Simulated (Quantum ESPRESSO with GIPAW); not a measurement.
**ZnSe (Stilleite): NMR parameters from first principles**

Wanted: NMR shieldings for each site of ZnSe (Stilleite).

**The experiment.** The 67Zn shift is 274 ppm against aqueous Zn2+, in “Local structures of polar wurtzites Zn1-xMgxO studied by Raman and 67Zn/25Mg NMR spectroscopies and by total neutron scattering” (2008; arXiv:0808.0492), quoting earlier work.

Main program and level: Quantum ESPRESSO with GIPAW 8.0dev (patched build); DFT, PBEsol, plane-wave PAW (pslibrary 1.0.0 recipes), scalar-relativistic, GIPAW; a patched development version of the program.

### 1. Starting point

It takes space group F-43m (No. 216, cubic). Conventional cell: a = 5.668 Å, b = 5.668 Å, c = 5.668 Å, α = 90.00°, β = 90.00°, γ = 90.00°. Se has 4 Zn at 2.45 Å nearest. Zn has 4 Se at 2.45 Å nearest. Farther neighbours and most contacts between anions are not listed.

The cell is an entry of the Crystallography Open Database.

### 2. The SCF step

GIPAW is a response on top of the ground state, so the wavefunctions come first. Their errors pass straight into the induced current, hence the tight threshold. No empty states are asked for: the response is solved without them. The mesh has a spacing of 0.18 Å⁻¹ at most. The PAW files were made with ld1.x from the pslibrary 1.0.0 recipes, with GIPAW reconstruction switched on.

scf.in

```
&control
  calculation = 'scf'
  prefix = 'x'
  outdir = './tmp/'
  pseudo_dir = './'
/
&system
  ibrav = 0
  nat = 2
  ntyp = 2
  ecutwfc = 65
  ecutrho = 390
  nbnd = 14
/
&electrons
  conv_thr = 1.0d-10
  mixing_beta = 0.7
  electron_maxstep = 100
/
ATOMIC_SPECIES
  Se 78.971 Se.pbesol-dn-kjpaw_psl.1.0.0-gipaw.UPF
  Zn 65.380 Zn.pbesol-dn-kjpaw_psl.1.0.0-gipaw.UPF
CELL_PARAMETERS angstrom
  0.00000000 2.83380000 2.83380000
  2.83380000 0.00000000 2.83380000
  2.83380000 2.83380000 0.00000000
ATOMIC_POSITIONS crystal
  Se 0.25000000 0.25000000 0.25000000
  Zn 0.00000000 0.00000000 0.00000000
K_POINTS automatic
  11 11 11 0 0 0
```

Command:

```bash
$ mpirun -np 4 pw.x -nk 4 -in scf.in > scf.out
```

What it wrote:

```text
using ibrav=0 with symmetry is DISCOURAGED, use correct ibrav instead

     bravais-lattice index     =            0
     lattice parameter (alat)  =       7.5733  a.u.
     unit-cell volume          =     307.1384 (a.u.)^3
     number of atoms/cell      =            2
     number of atomic types    =            2
     number of electrons       =        28.00
     number of Kohn-Sham states=           14
     kinetic-energy cutoff     =      65.0000  Ry
     charge density cutoff     =     390.0000  Ry
     scf convergence threshold =      1.0E-10
     mixing beta               =       0.7000
     number of iterations used =            8  plain     mixing
     Exchange-correlation= SLA-PW-PSX-PSC
                           (   1   4  10   8   0   0   0)
[...]
Se               16.00    78.97100     Se( 1.00)
     Zn               12.00    65.38000     Zn( 1.00)

     24 Sym. Ops. (no inversion) found
[...]
number of k points=    56
[...]
Dense  grid:    39957 G-vectors     FFT dimensions: (  48,  48,  48)

     Smooth grid:    21883 G-vectors     FFT dimensions: (  40,  40,  40)

     Check: negative core charge=   -0.000002

     Initial potential from superposition of free atoms

     starting charge      27.9964, renormalised to      28.0000
     Starting wfcs are   18 randomized atomic wfcs

     Self-consistent Calculation

     iteration #  1     ecut=    65.00 Ry     beta= 0.70
     Davidson diagonalization with overlap
     ethr =  1.00E-02,  avg # of iterations =  1.5

     Threshold (ethr) on eigenvalues was too large:
     Diagonalizing with lowered threshold

     Davidson diagonalization with overlap
     ethr =  1.07E-04,  avg # of iterations =  4.0

     total energy              =    -639.55999124 Ry
     estimated scf accuracy    <       0.03230571 Ry

     iteration #  2     ecut=    65.00 Ry     beta= 0.70
     Davidson diagonalization with overlap
     ethr =  1.15E-04,  avg # of iterations =  2.2

     total energy              =    -639.56520936 Ry
     estimated scf accuracy    <       0.00929826 Ry

     iteration #  3     ecut=    65.00 Ry     beta= 0.70
[...]
total energy              =    -639.56782426 Ry
     estimated scf accuracy    <       0.00155317 Ry

[...]
total energy              =    -639.56814246 Ry
[...]
iteration # 13     ecut=    65.00 Ry     beta= 0.70
     Davidson diagonalization with overlap
     ethr =  5.44E-12,  avg # of iterations =  4.0

     total energy              =    -639.56814246 Ry
     estimated scf accuracy    <          1.0E-09 Ry

     iteration # 14     ecut=    65.00 Ry     beta= 0.70
     Davidson diagonalization with overlap
     ethr =  3.61E-12,  avg # of iterations =  3.6

     End of self-consistent calculation
     [one-electron energies left out]

!    total energy              =    -639.56814246 Ry
     total all-electron energy =     -8446.296118 Ry
     estimated scf accuracy    <          1.4E-11 Ry

     The total energy is the sum of the following terms:
     one-electron contribution =    -302.21162510 Ry
     hartree contribution      =     168.44380308 Ry
     xc contribution           =     -74.83437577 Ry
     ewald contribution        =    -199.98561049 Ry
     one-center paw contrib.   =    -230.98033418 Ry

     convergence has been achieved in  14 iterations
[...]
JOB DONE.
```

Wall time 20 s (4 MPI ranks of Arm Neoverse V1, shared host); peak memory 0.46 GiB.

It converged in 14 cycles to an estimated accuracy of 1e-11 Ry, on 56 irreducible k-points.

### 3. Magnetic response

A uniform field breaks periodicity, so gipaw.x applies it as a wave of small q and takes the limit. It solves for the first-order states, builds the induced current and gets the field at each nucleus by Biot–Savart; the PAW spheres add what the smooth waves miss near the nuclei. pawproj makes the reconstruction use the PAW data sets' own projectors.

nmr.in

```
&inputgipaw
  job = 'nmr'
  prefix = 'x'
  tmp_dir = './tmp/'
  restart_mode = 'from_scratch'
  verbosity = 'low'
  q_gipaw = 0.01
  spline_ps = .true.
  conv_threshold = 1.0d-11
  use_nmr_macroscopic_shape = .false.
  pawproj(1) = .true.
  pawproj(2) = .true.
/
```

Command:

```bash
$ mpirun -np 4 gipaw.x -in nmr.in > nmr.out
```

What it wrote:

```text
[banner, memory and clock lines left out]
[a note of our patched build left out]

     Parallelizing q-star over 1 images

     IMPORTANT: XC functional enforced from input :
     Exchange-correlation= PBESOL
                           (   1   4  10   8   0   0   0)
     Any further DFT definition will be discarded
     Please, verify this is what you really want

     Check: negative core charge=   -0.000002
[...]
alpha_pv=     93.8355 eV

     spline_ps is .false., expect some extrapolation errors

     q-space interpolation up to    78.00 Rydberg

     GIPAW job: nmr
     NMR macroscopic correction: no
[...]
Computing the magnetic susceptibility     isolve=0    ethr=  0.1000E-10
     Starting from scratch
     k-point #    1 of    56      pool #  1    cpu time:       0.9
[...]
End of magnetic susceptibility calculation

     f-sum rule (1st term):
           -14.3762         -0.0000          0.0000
            -0.0000        -14.3762         -0.0000
             0.0000         -0.0000        -14.3762

     f-sum rule (2nd term):
            -0.0554         -0.0000         -0.0000
            -0.0000         -0.0554         -0.0000
            -0.0000         -0.0000         -0.0554

     f-sum rule (should be   -14.4233):
           -14.4315         -0.0000          0.0000
            -0.0000        -14.4315         -0.0000
             0.0000         -0.0000        -14.4315

[... susceptibilities left out ...]
     Contributions to the NMR chemical shifts: -------------------------------

     Macroscopic shape contribution in ppm:                    0.00
             0.0000          0.0000          0.0000
             0.0000          0.0000          0.0000
             0.0000          0.0000          0.0000

     Core contribution in ppm:

     Atom  1  Se  pos: (  0.353553  0.353553  0.353553)  core sigma:        2629.72
     Atom  2  Zn  pos: (  0.000000  0.000000  0.000000)  core sigma:        2274.59

     Bare contribution in ppm:

     Atom  1  Se  pos: (  0.353553  0.353553  0.353553)  bare sigma:          63.95
[...]
Atom  2  Zn  pos: (  0.000000  0.000000  0.000000)  bare sigma:          32.92
[...]
Diamagnetic contribution in ppm:

     Atom  1  Se  pos: (  0.353553  0.353553  0.353553)  dia sigma:         317.73
[...]
Atom  2  Zn  pos: (  0.000000  0.000000  0.000000)  dia sigma:         212.76
[...]
Paramagnetic contribution in ppm:

     Atom  1  Se  pos: (  0.353553  0.353553  0.353553)  para sigma:        -498.37
[...]
Atom  2  Zn  pos: (  0.000000  0.000000  0.000000)  para sigma:         650.99
[...]
Paramagnetic US occ-occ contribution in ppm:

     Atom  1  Se  pos: (  0.353553  0.353553  0.353553)  para_oo sigma:         -10.62
[...]
Atom  2  Zn  pos: (  0.000000  0.000000  0.000000)  para_oo sigma:          -1.79
[...]
Paramagnetic US L_R Q_R contribution in ppm:

     Atom  1  Se  pos: (  0.353553  0.353553  0.353553)  para_lq sigma:        -860.23
[...]
Atom  2  Zn  pos: (  0.000000  0.000000  0.000000)  para_lq sigma:       -1886.25
[...]
Total NMR chemical shifts in ppm: ---------------------------------------
     (adopting the Simpson convention for anisotropy and asymmetry)-----------

     Atom  1  Se  pos: (  0.353553  0.353553  0.353553)  Total sigma:        1642.18
          1642.1770         -0.0000         -0.0000
            -0.0000       1642.1770          0.0000
            -0.0000          0.0000       1642.1770

     Se      1    anisotropy:      0.00    eta:    0.0000
[...]
Atom  2  Zn  pos: (  0.000000  0.000000  0.000000)  Total sigma:        1283.22
          1283.2214         -0.0000         -0.0000
            -0.0000       1283.2214         -0.0000
             0.0000         -0.0000       1283.2214

     Zn      2    anisotropy:     -0.00    eta:    0.0000
[...]
```

Wall time 4.5 min (4 MPI ranks); peak memory 0.31 GiB; 18 min of CPU time.

The f-sum rule is met to 0.0082 of 14.4 (0.06 %). Converged shieldings require that this miss be small, but a small miss does not prove them.

From the symmetric part of each tensor, with principal values σ11 ≤ σ22 ≤ σ33: σ_iso is their mean, the span is σ33 − σ11 and the skew 3(σ_iso − σ22)/span. (gipaw.x prints an anisotropy in another convention.)

```
site  atom no.  atoms in cell  σ_iso (ppm)  span (ppm)  skew
  Se         1              1       1642.2         0.0     -
  Zn         2              1         1283           0     -
```

The macroscopic shape term is switched off. For a spherical sample the valence susceptibility of this run would add about 16 ppm to every site, a rough estimate, since the susceptibility converges slowly and lacks part of the PAW terms. Differences within the crystal don't depend on it, but shieldings of different compounds can't be compared to better than about that much without it.

Se and Zn sit on cubic site symmetry, where the tensor must be isotropic.

### 4. From shieldings to shifts

Covalently bonded atoms count as neighbours within 1.18 times the sum of their radii. Otherwise a cation's neighbours lie within 1.2 times its shortest bond (1.3 for large cations, each anion's radius taken off where they differ), and an anion's are the cations that count it.

```
site  atom no.  atoms in cell  surroundings  bonds (Å)  σ_iso (ppm)
  Se         1              1  bound to Zn4      2.454       1642.2
  Zn         2              1         ZnSe4      2.454         1283
```

### 5. Comparison with the measured values

Without a fitted line the measured shift still tests the calculation: for an exact theory σ + δ is one number for all compounds of a nucleus, up to the shape term, which is left out of σ and differs by some ppm between compounds.

```
nucleus, site  σ_iso (ppm)  measured δ (ppm)  σ + δ (ppm)  σ + δ of other compounds, same level
     67Zn, Zn         1283               274         1557                              ZnS 1594
```

### 6. Summary of results

```json
{
  "67Zn shielding without shape term": "1283 ppm",
  "77Se shielding without shape term": "1642.2 ppm"
}
```

In words: 67Zn has one site (ZnSe4), with isotropic shielding 1283 ppm (shape term left out). A shift needs a reference, δ = σ_ref − σ, fixed on measured compounds; for 67Zn of this kind at this level too few were at hand, or they scattered too widely about a line, so none is given. For 67Zn, σ + δ is 1557 ppm here and 1594 ppm in ZnS: with that reference and slope one the shift would be off by +37 ppm. No sound run at another cutoff or mesh is at hand, so convergence rests on the f-sum rule and on experience with these files. This build of gipaw.x prints that it is not audited and that its numbers are no references by themselves. It also reports spline_ps as false although the input sets it; why was not traced.

[Banner, clock, file and message-heading lines were taken out of the pw.x and gipaw.x logs.]

[Logs are printed without paths, hosts, clocks, repeated set-up lines and the standing remarks that a program may print on its own settings, such as how far it seeks lower states.]

[Hosts, paths, dates, database ids (printed as entryN), source tags and the programs' standing remarks are cut or masked in the printed files.]

[Where no reference line passes its bar on scatter, no shift is given, so a measured shift of this compound may stand uncompared.]
